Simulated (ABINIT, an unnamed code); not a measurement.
# Quasiparticle gap of NaF (Villiaumite) in ABINIT, part 3 of 3

Aim: the G0W0 gap of NaF (Villiaumite) on PBEsol, step by step.

ABINIT 10.8.3.22 (patched build); PBEsol and many-body steps on it, plane waves. Known limits of the many-body steps: not at the basis limit; coarse k mesh.

So far. Step 4 (Empty states on the mesh, 4×4×4 mesh, 34 bands): On this mesh the gap is 6.181 eV. Step 5 (Screening, 4×4×4 mesh, 30 bands, screening to 119.7 eV): Local fields lower ε∞ by 4 %. On a Γ-centred mesh this coarse the value itself is usually too large, while a short band sum pulls it down.

**6. Self-energy, 4×4×4 mesh, 30 bands, screening to 119.7 eV**

The self-energy is evaluated for the states that the input lists, and the levels follow from it, in one-shot runs by the linearised quasiparticle equation.

This step: G0W0 on PBEsol, plane waves, norm-conserving pseudopotentials.

Contents of run.abi:

```
acell 3*1.0 Angstrom
rprim 
  -0.000000000000 2.320000000000 2.320000000000
  2.320000000000 -0.000000000000 2.320000000000
  2.320000000000 2.320000000000 -0.000000000000
ntypat 2
znucl 11 9
natom 2
typat 1 2
xred 
  0.000000000000 0.000000000000 0.000000000000
  0.500000000000 0.500000000000 0.500000000000
pp_dirpath "pseudos"
pseudos "Na.upf, F.upf"
ecut 38
ngkpt 4 4 4
nshiftk 1
shiftk 0 0 0
kptopt 1
chksymbreak 0
istwfk *1
occopt 1
irdwfk 1
optdriver 4
nband 30
gwcalctyp 0
ecutsigx 38
symsigma 1
nkptgw 1
kptgw 
  0.0000000000 0.0000000000 0.0000000000
bdgw 
  6 12
ecuteps 4.4
irdscr 1
ppmodel 1
indata_prefix "in"
outdata_prefix "out"
tmpdata_prefix "tmp"
```

Command:

```
$ abinit run.abi > log
```

Numbers of over 12 decimals in the logs are rounded to 6 here.

Output:

```text
.Version 10.8.3.22 of ABINIT. v10.8.2 released Aug 2026.

 Symmetries : space group Fm -3 m (#225); Bravais cF (face-center cubic)
[... echo of the input left out ...]
== DATASET  1 ==================================================================
-   mpi_nproc: 1, omp_nthreads: -1 (-1 if OMP is not activated)

--- !DatasetInfo
iteration_state: {dtset: 1, }
dimensions: {natom: 2, nkpt: 8, mband: 30, nsppol: 1, nspinor: 1, nspden: 1, mpw: 1917, }
cutoff_energies: {ecut:  38.0, pawecutdg:  -1.0, }
electrons: {nelect:   1.60000000E+01, charge:   0.00000000E+00, occopt:   1.00000000E+00, tsmear:   1.00000000E-02, }

 SIGMA: Calculation of the GW corrections

 Based on a program developped by R.W. Godby, V. Olevano, G. Onida, and L. Reining.
 Incorporated in ABINIT by V. Olevano, G.-M. Rignanese, and M. Torrent.
.Using double precision arithmetic ; gwpc =  8

[... cell and pseudopotentials left out ...]
--------------------------------------------------------------------------------

 ==== K-mesh for the wavefunctions ====
 Number of points in the irreducible wedge :     8
[... list of points left out ...]
 Together with 48 symmetry operations and time-reversal symmetry
 yields    64 points in the full Brillouin Zone.

 ==== Q-mesh for screening function ====
 Number of points in the irreducible wedge :     8
[... list of points left out ...]
 Together with 48 symmetry operations and time-reversal symmetry
 yields    64 points in the full Brillouin Zone.

 vcoul_init : cutoff-mode = AUXILIARY_FUNCTION
 q-points for optical limit:   1
     1)      0.000010    0.000020    0.000030
 setmesh: FFT mesh size selected  =    36x   36x   36
          total number of points  =        46656

 Number of electrons calculated from density =   16.0000; Expected =   16.0000
 average of density, n =  0.094936
 r_s =    1.3599
 omega_plasma =   29.7215 [eV]

 === KS Band Gaps ===
  >>>> For spin  1
   Minimum direct gap =   6.1803 [eV], located at k-point      :   0.0000  0.0000  0.0000
   Fundamental gap    =   6.1803 [eV], Top of valence bands at :   0.0000  0.0000  0.0000
                                       Bottom of conduction at :   0.0000  0.0000  0.0000
 SIGMA fundamental parameters:
 PLASMON POLE MODEL  1
 number of plane-waves for SigmaX                 1917
 number of plane-waves for SigmaC and W             65
 number of plane-waves for wavefunctions          1917
 number of bands                                    30
 number of independent spin polarizations            1
 number of spinorial components                      1
 number of k-points in IBZ                           8
 number of q-points in IBZ                           8
 number of symmetry operations                      48
 number of k-points in BZ                           64
 number of q-points in BZ                           64
 number of frequencies for dSigma/dE                 9
 frequency step for dSigma/dE [eV]                0.25
 number of omega for Sigma on real axis              0
 max omega for Sigma on real axis  [eV]           0.00
 zcut for avoiding poles [eV]                     0.10

 EPSILON^-1 parameters (SCR file):
 dimension of the eps^-1 matrix on file             65
 dimension of the eps^-1 matrix used                65
 number of plane-waves for wavefunctions          1917
 number of bands                                    30
 number of q-points in IBZ                           8
 number of frequencies                               2
 number of real frequencies                          1
 number of imag frequencies                          1

 matrix elements of self-energy operator (all in [eV])

 Perturbative Calculation

--- !SelfEnergy_ee
iteration_state: {dtset: 1, }
kpoint     : [   0.000,    0.000,    0.000, ]
spin       : 1
KS_gap     :    6.180
QP_gap     :   10.486
Delta_QP_KS:    4.306
data: !SigmaeeData |
     Band     E0 <VxcDFT>   SigX SigC(E0)      Z dSigC/dE  Sig(E)    E-E0       E
        6  -1.485 -22.214 -30.057   4.745   0.823  -0.215 -24.765  -2.552  -4.036
        7  -1.485 -22.214 -30.057   4.745   0.823  -0.215 -24.765  -2.552  -4.036
        8  -1.485 -22.214 -30.057   4.745   0.823  -0.215 -24.765  -2.552  -4.036
        9   4.696  -9.609  -5.258  -2.412   0.905  -0.105  -7.854   1.754   6.450
       10  17.416  -7.362  -2.141  -2.801   0.902  -0.108  -5.179   2.183  19.599
       11  17.416  -7.362  -2.141  -2.801   0.902  -0.108  -5.179   2.183  19.599
       12  17.416  -7.362  -2.141  -2.801   0.902  -0.108  -5.179   2.183  19.599

== END DATASET(S) ==============================================================
================================================================================

 -outvars: echo values of variables after computation  --------
           etotal      0.0000000000E+00
            nband          30
             nkpt           8
          spgroup         225
 [... the other variables as echoed above ...]

 Calculation completed.
```

This step gave:

```
G0W0 gap on the points computed              : 10.49 eV
starting gap on the mesh                     : 6.181 eV
k of the valence top                         : 0, 0, 0
k of the conduction bottom                   : 0, 0, 0
Z at the valence top                         : 0.823
Z at the conduction bottom                   : 0.905
least direct G0W0 gap on the computed points : 10.49 eV
```

The gap on the mesh goes from 6.18 eV to 10.49 eV, a correction of +4.31 eV.

Limits: finite bands, cutoff and mesh; coarse k mesh. v1 is the top filled band, c1 the lowest empty one. The levels before and after the correction (eV, zero at the valence-band top of each column):

|  | conduction bottom | valence top |
| --- | --- | --- |
| Kohn-Sham | 6.18 | 0.00 |
| G0W0 | 10.49 | 0.00 |

```
             level  energy (eV)
Kohn-Sham  Γ v3-v1        0.000
Kohn-Sham     Γ c1        6.181
Kohn-Sham  Γ c2-c4       18.901
     G0W0  Γ v3-v1        0.000
     G0W0     Γ c1       10.486
     G0W0  Γ c2-c4       23.635
```

**8. What came out**

```
PBEsol gap           : 6.18 eV, direct
G0W0 gap on the mesh : 10.49 eV
GW settings          : 4×4×4 mesh, 30 bands, screening to 119.7 eV, Godby-Needs plasmon pole
known limits         : not at the basis limit; coarse k mesh
```

In words: G0W0 moves the gap on the mesh from 6.18 eV to 10.49 eV (+4.31 eV), with Z of 0.82 and 0.91 at the edges. Local fields lower the RPA ε∞ on this mesh from 1.89 to 1.81; a Γ-centred mesh this coarse tends to raise both, most where the direct gap is narrow, while a short band sum lowers them. Only 1 of the mesh's irreducible points was corrected, so a valley elsewhere could overtake. Bands and cutoff are finite, so the gap is not at the basis limit. The miss can reach some tenths of an eV and take either sign; the mesh is an error of its own. In the G0W0 run levels were corrected at 1 k point alone, so a gap called «on the mesh» is the least over those, and an edge elsewhere would be missed. The 4×4×4 mesh is coarse for this cell, which bears on the long-range parts of exchange and screening.

[Paths, hosts, dates, memory and timing lines, banners, echoed tables and standing remarks are left out of the program output.]

[Logs are printed without paths, hosts, clocks, repeated set-up lines and the standing remarks that a program may print on its own settings, such as how far it seeks lower states.]

[Runs of the session that timed out or met a known fault of the program may be left out.]

[Hosts, paths, dates, database ids (printed as entryN), source tags and the programs' standing remarks are cut or masked in the printed files.]

[G0W0 gaps are taken among the corrected bands and points alone; a level outside them can change the order at an edge.]

[Where the unnamed code stands beside ABINIT at settings called matched, ABINIT's density can come from a denser mesh and the files from another edition; pairs whose starting gaps differed by over 0.03 eV were left out, so agreement reads better than it is.]
